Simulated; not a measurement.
# Pulling apart: apex to apex contact, between Pt (111) faces with pyramids, part 6 of 6

Aim: conductance and force as the electrodes are drawn apart.

The experiment to be reproduced. Histograms of clean platinum break junctions at 4.2 K peak at 1.4 to 1.8 G0 for contacts of one atom (Smit et al., Nature (2002), arXiv:cond-mat/0208407).

DFT PBE, plane waves, PAW; relaxation of a junction, electrodes held but for their tips (the session's first sound run).

So far, conductance of the junction (G₀): step 3 (the open system, displacement -1 Å) 2.28; step 5 (displacement -0.7 Å) 1.88; step 7 (displacement -0.4 Å) 1.53; step 9 (displacement -0.1 Å) 1.49; step 11 (displacement 0.3 Å) 1.91.

## Step 14: Transmission between the leads, displacement 0.7 Å

This step: DFT PBE, plane waves, PAW; transmission of a junction between electrodes.

The transmission is computed for this geometry in the same way.

The input, input.yaml:

```yaml
crystal:
  lattice:
    - [8.4216417639, 0.0, 0.0]
    - [4.210820882, 7.2933557091, 0.0]
    - [0.0, 0.0, 23.5343263677]
  atoms:
    - { symbol: Pt, position: [0.722222222, 0.722222222, 0.0] }
    - { symbol: Pt, position: [0.722222222, 0.055555556, 0.0] }
    - { symbol: Pt, position: [0.722222222, 0.388888889, 0.0] }
    - { symbol: Pt, position: [0.055555556, 0.722222222, 0.0] }
    - { symbol: Pt, position: [0.0555555557, 0.0555555557, 0.0] }
    - { symbol: Pt, position: [0.0555555557, 0.3888888887, 0.0] }
    - { symbol: Pt, position: [0.388888889, 0.722222222, 0.0] }
    - { symbol: Pt, position: [0.3888888887, 0.0555555557, 0.0] }
    - { symbol: Pt, position: [0.388888889, 0.388888889, 0.0] }
    - { symbol: Pt, position: [0.8333333333, 0.8333333333, 0.097393081] }
    - { symbol: Pt, position: [0.833333333, 0.166666667, 0.097393081] }
    - { symbol: Pt, position: [0.833333333, 0.5, 0.097393081] }
    - { symbol: Pt, position: [0.166666667, 0.833333333, 0.097393081] }
    - { symbol: Pt, position: [0.1666666667, 0.1666666667, 0.097393081] }
    - { symbol: Pt, position: [0.166666667, 0.5, 0.097393081] }
    - { symbol: Pt, position: [0.5, 0.833333333, 0.097393081] }
    - { symbol: Pt, position: [0.5, 0.166666667, 0.097393081] }
    - { symbol: Pt, position: [0.5, 0.5, 0.097393081] }
    - { symbol: Pt, position: [0.9444444443, 0.9444444443, 0.194786163] }
    - { symbol: Pt, position: [0.944444444, 0.277777778, 0.194786163] }
    - { symbol: Pt, position: [0.9444444443, 0.6111111113, 0.194786163] }
    - { symbol: Pt, position: [0.277777778, 0.944444444, 0.194786163] }
    - { symbol: Pt, position: [0.277777778, 0.277777778, 0.194786163] }
    - { symbol: Pt, position: [0.277777778, 0.611111111, 0.194786163] }
    - { symbol: Pt, position: [0.6111111113, 0.9444444443, 0.194786163] }
    - { symbol: Pt, position: [0.611111111, 0.277777778, 0.194786163] }
    - { symbol: Pt, position: [0.611111111, 0.611111111, 0.194786163] }
    - { symbol: Pt, position: [0.3898074606, 0.3898074606, 0.2857594033] }
    - { symbol: Pt, position: [0.7203850788, 0.3898074606, 0.2857594033] }
    - { symbol: Pt, position: [0.3898074606, 0.7203850788, 0.2857594033] }
    - { symbol: Pt, position: [0.5, 0.5, 0.3727433076] }
    - { symbol: Pt, position: [0.5, 0.5, 0.5298636104] }
    - { symbol: Pt, position: [0.6101925394, 0.6101925394, 0.6168475147] }
    - { symbol: Pt, position: [0.2796149212, 0.6101925394, 0.6168475147] }
    - { symbol: Pt, position: [0.6101925394, 0.2796149212, 0.6168475147] }
    - { symbol: Pt, position: [0.388888889, 0.388888889, 0.707820755] }
    - { symbol: Pt, position: [0.388888889, 0.722222222, 0.707820755] }
    - { symbol: Pt, position: [0.3888888887, 0.0555555557, 0.707820755] }
    - { symbol: Pt, position: [0.722222222, 0.388888889, 0.707820755] }
    - { symbol: Pt, position: [0.722222222, 0.722222222, 0.707820755] }
    - { symbol: Pt, position: [0.722222222, 0.055555556, 0.707820755] }
    - { symbol: Pt, position: [0.0555555557, 0.3888888887, 0.707820755] }
    - { symbol: Pt, position: [0.055555556, 0.722222222, 0.707820755] }
    - { symbol: Pt, position: [0.0555555557, 0.0555555557, 0.707820755] }
    - { symbol: Pt, position: [0.5, 0.5, 0.805213837] }
    - { symbol: Pt, position: [0.5, 0.833333333, 0.805213837] }
    - { symbol: Pt, position: [0.5, 0.166666667, 0.805213837] }
    - { symbol: Pt, position: [0.833333333, 0.5, 0.805213837] }
    - { symbol: Pt, position: [0.8333333333, 0.8333333333, 0.805213837] }
    - { symbol: Pt, position: [0.833333333, 0.166666667, 0.805213837] }
    - { symbol: Pt, position: [0.166666667, 0.5, 0.805213837] }
    - { symbol: Pt, position: [0.166666667, 0.833333333, 0.805213837] }
    - { symbol: Pt, position: [0.1666666667, 0.1666666667, 0.805213837] }
    - { symbol: Pt, position: [0.611111111, 0.611111111, 0.902606918] }
    - { symbol: Pt, position: [0.6111111113, 0.9444444443, 0.902606918] }
    - { symbol: Pt, position: [0.611111111, 0.277777778, 0.902606918] }
    - { symbol: Pt, position: [0.9444444443, 0.6111111113, 0.902606918] }
    - { symbol: Pt, position: [0.9444444443, 0.9444444443, 0.902606918] }
    - { symbol: Pt, position: [0.944444444, 0.277777778, 0.902606918] }
    - { symbol: Pt, position: [0.277777778, 0.611111111, 0.902606918] }
    - { symbol: Pt, position: [0.277777778, 0.944444444, 0.902606918] }
    - { symbol: Pt, position: [0.277777778, 0.277777778, 0.902606918] }
kpoints:
  mp_grid: { grid: [4, 4, 1] }
scf:
  occupations: { method: fermi_dirac, width: 0.1 }
hamiltonian:
  xc: pbe
output:
  transmission:
    leads: [[53, 0]]
    e_range: [-0.28, 0.28]
    de: 0.035
    kmesh: [4, 4]
  write_potential: true
  write_density: true
  volumetric_format: npy
```

On the command line:

```bash
> dft run input.yaml --threads 8 --pin off --max-ram 20480MiB --backend cpu --events-out ev --progress --plain --runs-dir out
```

Numbers of over 12 decimals in the logs are rounded to 6 here.

Output:

```text
[...]
Crystal: 62 atoms, lattice volume = 1445.526 Å³
Basis set: ecut = 420 eV, 28177 PW (Γ)
Bands: 670, of which v1, the nominal top of the filled ones, is band 558 counted from 1 (557 counted from 0)
Symmetry: 12 space group operations
[...]
k-points: 4 of 16
[...]
--- Transmission ---
  basis      : 547 plane waves across, 41 finite elements along
  points     : 4, standing for a mesh of 4 x 4
[...]
filled         : 25.4 meV over the level at which it is neutral
    channels       : 1.606250e1 a spin
[...]
junction   : crystal 0 to crystal 0, -0.45 to 20.79 Å
    transmission   : 1.126324e0 a spin
[...]
resistance     : 6.1900e-3 Ω µm² beyond half of each lead's own
[key lines of the parts left out:]
SCF converged after 11 iterations
Free energy (F): -776409.815928 eV
Fermi energy:    13.137486 eV
```

The job ended after 29 min (8 threads of Arm Neoverse V1, shared host; peak memory 13 GiB).

The conductance is 1.18 G₀. The conductance is 0.62 times that of the last run that gave one. The lead's Hamiltonian steps by 64.2 meV, which the program calls too much for a lead. The largest term of the program's error estimate is 94 %, from band edges of the leads and from resonances.

## Step 15: Side by side

Times are for 8 threads of Arm Neoverse V1, shared host. The series side by side:

```csv
no.,displacement (Å),conductance at 300 K (G₀),time,memory (GiB)
1,-1,2.280,29 min,13
2,-0.7,1.878,26 min,13
3,-0.4,1.535,28 min,12
4,-0.1,1.492,27 min,12
5,0.3,1.907,30 min,12
6,0.7,1.180,29 min,13
```

The runs together. Table of transmission by energy, zero at the Fermi level:

```csv
energy (eV),-1,-0.7,-0.4,-0.1,0.3,0.7
-0.280,2.49,2.40,2.45,2.58,2.35,0.665
-0.245,2.39,2.25,2.26,2.37,2.38,0.738
-0.210,2.45,2.28,2.22,2.33,2.52,0.692
-0.175,2.67,2.39,2.31,2.37,2.65,0.708
-0.140,2.60,2.24,2.17,2.22,2.59,0.811
-0.105,2.49,2.12,1.97,1.98,2.25,1.08
-0.070,2.50,2.07,1.77,1.70,2.15,1.07
-0.035,2.39,1.96,1.54,1.48,1.90,1.14
0.000,2.19,1.76,1.42,1.39,1.81,1.13
0.035,2.15,1.78,1.45,1.38,1.77,1.42
0.070,2.35,2.00,1.69,1.65,2.10,1.08
0.105,2.40,2.16,1.94,1.98,2.42,1.02
0.140,2.24,2.33,2.22,2.34,2.11,0.972
0.175,2.41,2.52,2.58,2.45,1.65,0.938
0.210,2.42,2.45,2.40,2.12,1.50,0.906
0.245,2.39,2.38,2.17,1.82,1.37,0.897
0.280,2.41,2.21,1.92,1.64,1.30,0.875
```

## Step 16: Outcome

```json
{
  "conductance at -1.0 Å": "2.28 G₀",
  "conductance at -0.7 Å": "1.88 G₀",
  "conductance at -0.4 Å": "1.53 G₀",
  "conductance at -0.1 Å": "1.49 G₀",
  "conductance at 0.3 Å": "1.91 G₀",
  "conductance at 0.7 Å": "1.18 G₀",
  "largest mean force between two steps, from the relaxed energies": "3.11 nN",
  "conductance of the contact, histogram peak, measured": "1.4 to 1.8 G₀ (Smit et al., Nature (2002), arXiv:cond-mat/0208407)"
}
```

What this shows: The computed conductance ahead of the peak force of 1.5 G₀ stands against 1.4 to 1.8 G₀ measured, within the range given. One ideal geometry is set against a histogram over many junctions. Along the trace the conductance goes from 2.28 G₀ to 1.18 G₀. The mean force, from the relaxations' energies at zero smearing, peaks at 3.11 nN between -0.1 and 0.3 Å, and it has not fallen to half of that by the last step, so the contact still bears load. Only 8 atoms are free, and every relaxation keeps 12 symmetry operations or more, which bars some slips and sideways moves. On the relaxations' thin mesh such forces are good to some tenths of a nN. Each step is relaxed from the one before without thermal motion; a real trace also samples thermal rearrangements. Transport is coherent and elastic here: the atoms are frozen, so scattering by vibrations plays no part. The free region is short: held atoms still bear up to 1.2 eV/Å after a relaxation. Spin-orbit coupling is left out, which matters for the bands of heavy atoms. In 6 runs the program finds the step of the lead's Hamiltonian too large, so longer leads may change the transmission. One term of the program's error estimate for a conductance, of a junction or of the perfect wire, exceeds 1000 % in this session. A junction with open d shells ran without spin, and none was tried there; atoms at the junction may want a moment.

[Logs are printed without paths, hosts, clocks, repeated set-up lines and the standing remarks that a program may print on its own settings, such as how far it seeks lower states.]

[Hosts, paths, dates, database ids (printed as entryN), source tags and the programs' standing remarks are cut or masked in the printed files.]
